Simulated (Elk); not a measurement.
# Electronic structure of magnetic MnAu4

How do the spin channels of MnAu4 fill?

Main program and level: Elk 11.2.3 (patched build); PBE; all-electron APW+lo, Dirac cores, scalar-relativistic bands.

## Step 1: The structure

Symmetry: I4/m, No. 87, tetragonal system. The conventional cell has a = 6.531 Å, b = 6.531 Å, c = 4.002 Å, α = 90.00°, β = 90.00°, γ = 90.00°. Nearest to Mn lie 12 Au at 2.86 to 2.93 Å. Nearest to Au lie 9 Au at 2.85 to 2.98 Å and 3 Mn at 2.86 to 2.93 Å. Farther neighbours are not listed.

The cell comes from a database of computed structures and need not be the stable phase.

## Step 2: The magnetic state

Bands and densities of states are read from a converged potential, so the magnetic state comes first.

This is the lowest of the starts that converged (ferro +).

Moments are seeded by fields in the spheres (the last three columns under atoms), set against the wanted direction and reduced each loop.

The input, elk.in:

```
tasks
  0
  33
  73

xctype
  20

rgkmax
  7.0

nempty
  8

swidth
  0.003675

reducebf
  0.5

epsengy
  1e-05

maxscl
  100

lmaxi
  3

spinpol
  .true.

sppath
  './'

avec
  -6.17047858567 6.17047858567 3.78145286432
  6.17047858567 -6.17047858567 3.78145286432
  6.17047858567 6.17047858567 -3.78145286432

atoms
  2
  'Mn.in'
  1
  0.0000000000 0.0000000000 0.0000000000   0.000000 0.000000 -0.175000
  'Au.in'
  4
  0.6015449600 0.7953882600 0.3969332300   0.000000 0.000000 0.000000
  0.7953882600 0.3984550400 0.1938433000   0.000000 0.000000 0.000000
  0.2046117400 0.6015449600 0.8061567000   0.000000 0.000000 0.000000
  0.3984550400 0.2046117400 0.6030667700   0.000000 0.000000 0.000000

ngridk
  14 14 14

plot3d
  0 0 0
  1 0 0
  0 1 0
  0 0 1
  26 26 26
```

Run with:

```console
$ OMP_NUM_THREADS=16 elk
```

Numbers of over 12 decimals in the logs are rounded to 6 here.

Log:

```text
Warning(init1): few empty states an atom for a second variation :    8.000000000
 they are its basis, with spin, DFT+U, afieldc (12 by default), in Hartree-Fock and RDMFT; 30 and more for pressures
Warning(gndstate): core states of species 2 leak from the muffin-tin :   0.2013592403E-03

--- INFO.OUT ---
┌─────────────────────────┐
│ Elk code version 11.2.3 │
└─────────────────────────┘

All units are atomic (Hartree, Bohr, etc.)

┌─────────────────────────────────────────────────┐
│ Ground-state run starting from atomic densities │
└─────────────────────────────────────────────────┘

Lattice vectors :
  -6.170478586       6.170478586       3.781452864
   6.170478586      -6.170478586       3.781452864
   6.170478586       6.170478586      -3.781452864

Species : 1 (Mn)
 parameters loaded from : Mn.in
 name : manganese
 nuclear charge    :   -25.00000000
 electronic charge :    25.00000000
 atomic mass :    100145.9370
 muffin-tin radius :    2.400000000
 number of radial points in muffin-tin :    993
 inner part over the whole radius :   0.9953723401E-02
 number on inner part of muffin-tin    :    700
 approximate nuclear radius :   0.7074591925E-04
 number of mesh points to nuclear radius :    330
 atomic positions (lattice), magnetic fields (Cartesian) :
  1 :   0.00000000  0.00000000  0.00000000    0.00000000  0.00000000 -0.17500000

Species : 2 (Au)
 parameters loaded from : Au.in
 name : gold
 nuclear charge    :   -79.00000000
 electronic charge :    79.00000000
 atomic mass :    359048.0562
 muffin-tin radius :    2.666673100
 number of radial points in muffin-tin :   1393
 inner part over the whole radius :   0.9949535522E-02
 number on inner part of muffin-tin    :    999
 approximate nuclear radius :   0.1033733540E-03
 number of mesh points to nuclear radius :    525
 atomic positions (lattice), magnetic fields (Cartesian) :
  1 :  -0.39845504 -0.20461174  0.39693323    0.00000000  0.00000000  0.00000000
  2 :  -0.20461174  0.39845504  0.19384330    0.00000000  0.00000000  0.00000000
  3 :   0.20461174 -0.39845504 -0.19384330    0.00000000  0.00000000  0.00000000
  4 :   0.39845504  0.20461174 -0.39693323    0.00000000  0.00000000  0.00000000

Total number of atoms per unit cell :    5
Total muffin-tin volume :    375.6356295
 ratio of muffin-tin to unit cell volume :   0.6522444576

Spin treatment :
 spin-polarised
 global magnetic field (Cartesian) :    0.000000000       0.000000000       0.000000000
 collinear magnetisation in z-direction

Number of Bravais lattice symmetries :   16
Number of crystal symmetries         :    8
Crystal has inversion symmetry
Real symmetric eigensolver will be used

k-point grid :     14    14    14
k-point offset :    0.000000000       0.000000000       0.000000000
k-point set is reduced with full crystal symmetry group
Total number of k-points :      376

Muffin-tin radius times maximum |G+k| :    7.000000000
 using average radius
Maximum |G+k| for APW functions       :    2.678566153
Maximum (1/2)|G+k|²                   :    3.587358318
Maximum |G| for potential and density :    12.00000000
Constant for pseudocharge density :    8
 order of it for each species :   15  15
 order of it for pair densities of each species (exact exchange by exxq0 0: 15) :    7  10
Radial integration step length :    1

G-vector grid sizes :     40    40    40
Number of G-vectors :    16819

Maximum angular momentum used for
 APW functions            :    8
 outer part of muffin-tin :    6
 inner part of muffin-tin :    3

Number of empty states         :     40
Total number of valence states :    220
Total number of core states    :    202

Third-order local-orbitals added for an l without core states : T
Total number of local-orbitals :    175

Exchange-correlation functional :     20     0     0
 Perdew-Burke-Ernzerhof, Phys. Rev. Lett. 77, 3865 (1996)
 gradient requirement :    1
 generalised gradient approximation (GGA)

Smearing type :    3
 Fermi-Dirac
Smearing width :   0.3675000000E-02
Effective electronic temperature (K) :    1160.473216

Mixing type :    3
 Broyden mixing, J. Phys. A: Math. Gen. 17, L317 (1984)

Kohn-Sham potential initialised from atomic data

┌──────────────────────────────┐
│ Self-consistent loop started │
└──────────────────────────────┘

┌─────────────────┐
│ Loop number : 1 │
└─────────────────┘

Energies :
 Fermi                       :     0.122047
 sum of occupied eigenvalues :     -47573.125340518
 electron kinetic            :      88691.785926241
 core electron kinetic       :      85069.942669744
 Coulomb                     :     -164527.65565073
 Coulomb potential           :     -134364.46974173
 nuclear-nuclear             :     -7239.6666776736
 electron-nuclear            :     -180393.34085950
 Hartree                     :      23105.351886439
 Madelung                    :     -97345.420779867
 xc potential                :     -1900.3490360896
 xc effective B-field        :    -0.68599719496458E-01
 external B-field            :      0.000000
 exchange                    :     -1492.3713452355
 correlation                 :     -20.596749953518
 electron entropic           :    -0.77810559702748E-02
 total energy                :     -77348.845600738
 (external B-field energy excluded from total)

Density of states at Fermi energy :    174.9096339
 (states/Hartree/unit cell)

Estimated indirect band gap :   0.2464023521E-04
 from k-point 219 to k-point 83
Estimated direct band gap   :   0.3832254378E-03
 at k-point 270

Charges :
 core                        :    202.0000000
 valence                     :    139.0000000
 interstitial                :    6.246647101
 muffin-tins (core leakage)
  species : 1 (Mn)
   atom 1                    :    25.83136721     ( -0.2246776525E-06)
  species : 2 (Au)
   atom 1                    :    77.23049642     (  0.2220388454E-03)
   atom 2                    :    77.23049642     (  0.2220388454E-03)
   atom 3                    :    77.23049642     (  0.2220388454E-03)
   atom 4                    :    77.23049642     (  0.2220388454E-03)
 total in muffin-tins        :    334.7533529
 total calculated charge     :    340.9967671
 total charge                :    341.0000000
 error                       :   0.3232898586E-02

Moments :
 interstitial                :  -0.4605432760E-01
 muffin-tins
  species : 1 (Mn)
   atom 1                    :    1.918093113
  species : 2 (Au)
   atom 1                    :   0.1063318162
   atom 2                    :   0.1063318162
   atom 3                    :   0.1063318162
   atom 4                    :   0.1063318162
 total in muffin-tins        :    2.343420377
 total moment                :    2.297366050

[... earlier loops left out ...]

┌──────────────────┐
│ Loop number : 19 │
└──────────────────┘

Energies :
 Fermi                       :     0.295627
 sum of occupied eigenvalues :     -47543.705329774
 electron kinetic            :      88724.580406364
 core electron kinetic       :      85070.797615076
 Coulomb                     :     -164560.42045046
 Coulomb potential           :     -134286.84169368
 nuclear-nuclear             :     -7239.6666776736
 electron-nuclear            :     -180538.54089091
 Hartree                     :      23217.787118116
 Madelung                    :     -97416.999603624
 xc potential                :     -1981.1468845932
 xc effective B-field        :    -0.297158
 external B-field            :      0.000000
 exchange                    :     -1493.8575335294
 correlation                 :     -20.594312904066
 electron entropic           :    -0.19444692930577E-02
 total energy                :     -77350.293835003
 (external B-field energy excluded from total)

Density of states at Fermi energy :    43.87508526
 (states/Hartree/unit cell)

Estimated indirect band gap :   0.1030872152E-03
 from k-point 199 to k-point 211
Estimated direct band gap   :   0.2814405230E-02
 at k-point 211

Charges :
 core                        :    202.0000000
 valence                     :    139.0000000
 interstitial                :    5.621148500
 muffin-tins (core leakage)
  species : 1 (Mn)
   atom 1                    :    23.55065707     ( -0.2246776845E-06)
  species : 2 (Au)
   atom 1                    :    77.95704861     (  0.2013592403E-03)
   atom 2                    :    77.95704861     (  0.2013592403E-03)
   atom 3                    :    77.95704861     (  0.2013592403E-03)
   atom 4                    :    77.95704861     (  0.2013592403E-03)
 total in muffin-tins        :    335.3788515
 total calculated charge     :    340.9969443
 total charge                :    341.0000000
 error                       :   0.3055716796E-02

Moments :
 interstitial                :   0.1119766638
 muffin-tins
  species : 1 (Mn)
   atom 1                    :    3.977555603
  species : 2 (Au)
   atom 1                    :   0.1443328676E-01
   atom 2                    :   0.1443328676E-01
   atom 3                    :   0.1443328676E-01
   atom 4                    :   0.1443328676E-01
 total in muffin-tins        :    4.035288750
 total moment                :    4.147265413

┌──────────────────────────────┐
│ Self-consistent loop stopped │
└──────────────────────────────┘

Warning : core states of species 2 leak from the muffin-tin :   0.2013592403E-03

Wrote STATE.OUT
```

Run time: 26 min. Hardware: 16 threads of Arm Neoverse V2, shared host; peak memory 3.8 GiB.

Spin moment in the muffin-tin sphere by atom:

```csv
atom,spin moment in the muffin-tin sphere (μB)
Mn1,3.98
Au2,0.01
Au3,0.01
Au4,0.01
Au5,0.01
```

This step gave:

| Property | Result |
| --- | --- |
| density of states at the Fermi level | 1.612 states/eV/cell |
| moment between the spheres | 0.1120 μB |
| magnetization | 4.147 μB |
| final state | ferromagnetic |

## Step 3: Levels along a path and on the mesh

The potential is kept. Point names follow a standard table for this cell's lattice and can differ from other conventions. The density of states is interpolated from the levels on the mesh (so its value at the Fermi level can differ from the smeared one of the ground-state run), and the bands are solved anew along a path of special points.

Changes to elk.in since step 2:

```diff
@@ -1,5 +1,5 @@
 tasks
-  0
-  33
-  73
+  10
+  20
+  15
 
@@ -44,3 +44,3 @@
   1
-  0.0000000000 0.0000000000 0.0000000000   0.000000 0.000000 -0.175000
+  0.0000000000 0.0000000000 0.0000000000   0.000000 0.000000 -0.000175
   'Au.in'
@@ -55,7 +55,14 @@
 
-plot3d
-  0 0 0
-  1 0 0
-  0 1 0
-  0 0 1
-  26 26 26
+wplot
+  300 60 1
+  -0.35000 0.25000
+
+plot1d
+  7 84
+  0.00000000 0.00000000 0.00000000
+  -0.50000000 0.50000000 0.00000000
+  -0.50000000 0.50000000 0.50000000
+  0.00000000 0.00000000 0.00000000
+  -0.34389008 -0.34389008 0.34389008
+  -0.65610992 0.34389008 0.65610992
+  -0.50000000 0.50000000 0.50000000
```

Run with:

```console
$ OMP_NUM_THREADS=16 elk
```

Log:

```text
┌─────────────────────────────────┐
│ Elk code version 11.2.3 started │
└─────────────────────────────────┘

Info(readinput): the functional depends on the density's gradient
 muffin-tin radial points multiplied by    2.00000
 (not where nrmtscf is given)

┌───────────────────┐
│ Current task : 10 │
└───────────────────┘
Info(checkmt): changed muffin-tin radius of species 2 (Au) from   2.8000 to   2.6667

Info(writedos):
 Total density of states written to TDOS.OUT

 Partial density of states written to PDOS_Sss_Aaaaa.OUT
 for all species and atoms

 Spin-quantisation axis :    0.000000000       0.000000000       1.000000000

 Eigenvalues of a random matrix symmetrised with the site
 symmetries in the Yₗₘ basis written to ELMIREP.OUT for all
 species and atoms. Degenerate eigenvalues correspond to
 irreducible representations of each site symmetry group

 Interstitial density of states written to IDOS.OUT

 Fermi energy is at zero in plots

 DOS units are states/Hartree/unit cell

┌───────────────────┐
│ Current task : 20 │
└───────────────────┘

Info(bandstr):
 Band structure plot written to BAND.OUT

 Fermi energy is at zero in plot

 Vertex location lines written to BANDLINES.OUT

┌───────────────────┐
│ Current task : 15 │
└───────────────────┘

Warning(init1): few empty states an atom for a second variation :    8.000000000
 they are its basis, with spin, DFT+U, afieldc (12 by default), in Hartree-Fock and RDMFT; 30 and more for pressures

Info(writelsj):
 muffin-tin L, S and J expectation values written to LSJ.OUT

┌──────────────────┐
│ Elk code stopped │
└──────────────────┘
```

Elapsed: 15 min, on 16 threads; peak memory 4.2 GiB; 80 min of CPU time.

Electronic bands along the path, in eV, zero at the Fermi level; # counts the bands kept:

| point | up #27 | up #28 | up #29 | up #30 | down #22 | down #23 | down #24 | down #25 |
| --- | --- | --- | --- | --- | --- | --- | --- | --- |
| Γ | 1.08 | 1.64 | 1.64 | 2.34 | -1.55 | 0.55 | 1.10 | 1.25 |
| 0.45 of the way | -0.91 | 1.36 | 1.91 | 4.93 | -1.86 | 0.02 | 1.04 | 1.14 |
| X | -1.52 | 0.72 | 3.11 | 3.15 | -2.17 | 0.67 | 0.90 | 0.93 |
| halfway | -1.65 | -0.79 | 0.46 | 2.87 | -2.15 | -1.15 | -0.16 | 0.89 |
| M | -1.58 | -1.58 | -1.48 | 1.26 | -2.05 | -1.75 | -1.75 | 1.44 |
| halfway | -1.59 | -0.53 | 2.25 | 3.95 | -2.10 | -1.23 | 0.78 | 1.04 |
| Γ | 1.08 | 1.64 | 1.64 | 2.34 | -1.55 | 0.55 | 1.10 | 1.25 |
| 0.53 of the way | 1.67 | 1.67 | 1.95 | 2.07 | -0.15 | -0.15 | -0.08 | 0.86 |
| Z | -0.88 | -0.88 | -0.83 | -0.62 | -1.56 | -1.48 | -1.48 | -0.31 |
| halfway | -1.45 | -1.07 | 1.43 | 1.52 | -1.66 | -0.91 | -0.77 | 0.94 |
| Z0 | -0.88 | -0.88 | -0.83 | -0.62 | -1.56 | -1.48 | -1.48 | -0.31 |
| 0.44 of the way | -1.55 | -1.47 | -1.47 | -0.46 | -1.69 | -1.69 | -1.51 | -0.24 |
| M | -1.58 | -1.58 | -1.48 | 1.26 | -2.05 | -1.75 | -1.75 | 1.44 |

The density of states has structure finer than the step of the table below, so its rows give means over 0.5 eV, whole bins alone (the curve runs from -9.52 to 6.75 eV). Peaks (eV: height): up -4.57: 6.21, -3.27: 7.11, -2.29: 6.29, -1.90: 7.32; down -6.04: 5.76, -4.46: 6.02, -3.05: 6.25, 1.36: 6.30; Mn1 d up -1.85: 3.82; Mn1 d down 1.36: 4.81; Au2 d up -5.06: 1.00, -4.57: 1.23, -3.27: 1.31, -2.29: 0.945.

The density of states by energy, zero at the Fermi level; means over each step; values in states/eV/cell:

| energy (eV) | up | down | Mn1 d up | Mn1 d down | Au2 d up | Au2 d down |
| --- | --- | --- | --- | --- | --- | --- |
| -9.0 | 0.165 | 0.145 | 7.0e-5 | 7.9e-6 | 2.6e-4 | 2.3e-4 |
| -8.5 | 0.256 | 0.240 | 3.9e-4 | 1.5e-4 | 0.00135 | 0.00125 |
| -8.0 | 0.382 | 0.370 | 0.00139 | 5.5e-4 | 0.00536 | 0.00512 |
| -7.5 | 0.516 | 0.499 | 0.00452 | 0.00161 | 0.0180 | 0.0168 |
| -7.0 | 1.45 | 1.12 | 0.0286 | 0.00782 | 0.136 | 0.0983 |
| -6.5 | 3.31 | 2.78 | 0.0967 | 0.0244 | 0.513 | 0.424 |
| -6.0 | 4.80 | 4.97 | 0.168 | 0.0476 | 0.859 | 0.916 |
| -5.5 | 4.08 | 4.22 | 0.134 | 0.0341 | 0.779 | 0.824 |
| -5.0 | 4.42 | 4.32 | 0.166 | 0.0350 | 0.872 | 0.881 |
| -4.5 | 5.69 | 5.32 | 0.271 | 0.0390 | 1.12 | 1.11 |
| -4.0 | 5.21 | 4.67 | 0.516 | 0.0541 | 0.979 | 0.984 |
| -3.5 | 4.99 | 4.46 | 0.674 | 0.0703 | 0.923 | 0.954 |
| -3.0 | 4.36 | 4.66 | 0.794 | 0.0671 | 0.766 | 1.02 |
| -2.5 | 5.14 | 3.39 | 1.75 | 0.0431 | 0.739 | 0.765 |
| -2.0 | 6.25 | 1.90 | 2.88 | 0.0251 | 0.758 | 0.410 |
| -1.5 | 2.07 | 1.28 | 1.01 | 0.0859 | 0.216 | 0.183 |
| -1.0 | 0.840 | 0.983 | 0.225 | 0.149 | 0.0821 | 0.0946 |
| -0.5 | 0.771 | 1.08 | 0.143 | 0.259 | 0.0709 | 0.0681 |
| 0.0 | 0.725 | 0.857 | 0.102 | 0.280 | 0.0620 | 0.0448 |
| 0.5 | 0.743 | 0.642 | 0.0838 | 0.276 | 0.0574 | 0.0323 |
| 1.0 | 0.760 | 3.15 | 0.0703 | 2.10 | 0.0529 | 0.106 |
| 1.5 | 0.649 | 4.23 | 0.0478 | 3.06 | 0.0419 | 0.122 |
| 2.0 | 0.587 | 1.72 | 0.0362 | 0.917 | 0.0359 | 0.0635 |
| 2.5 | 0.633 | 0.779 | 0.0371 | 0.316 | 0.0353 | 0.0316 |
| 3.0 | 0.744 | 0.709 | 0.0396 | 0.249 | 0.0403 | 0.0258 |
| 3.5 | 0.838 | 0.910 | 0.0386 | 0.261 | 0.0445 | 0.0324 |
| 4.0 | 0.772 | 0.914 | 0.0326 | 0.189 | 0.0374 | 0.0361 |
| 4.5 | 0.736 | 0.868 | 0.0282 | 0.137 | 0.0326 | 0.0336 |
| 5.0 | 0.907 | 0.821 | 0.0301 | 0.0989 | 0.0365 | 0.0306 |
| 5.5 | 0.809 | 0.933 | 0.0241 | 0.0832 | 0.0304 | 0.0332 |
| 6.0 | 0.828 | 0.777 | 0.0240 | 0.0568 | 0.0298 | 0.0266 |

## Step 4: Summary of results

```
state          : ferromagnetic
largest moment : 3.98 μB
```

What this shows: Right at the Fermi level (the table gives means over its steps) the density of states is 0.72 states/eV a cell for spin up and 0.94 for spin down. Within the window shown, the centres of the Mn1 d states of the two spins lie 3.6 eV apart, a rough measure of the splitting of the spins. The state is the lowest of the starts that converged; no opposed start was among them. These are Kohn–Sham levels without spin–orbit coupling.

[Logs and program files are shortened in this print: banners, set-up blocks, solver, clock and traceback lines can be left out without a mark of their own.]

[Logs are printed without paths, hosts, clocks, repeated set-up lines and the standing remarks that a program may print on its own settings, such as how far it seeks lower states.]

[Hosts, paths, dates, database ids (printed as entryN), source tags and the programs' standing remarks are cut or masked in the printed files.]

[Where a cell is said to come from a database of computed structures, the database is the Materials Project.]
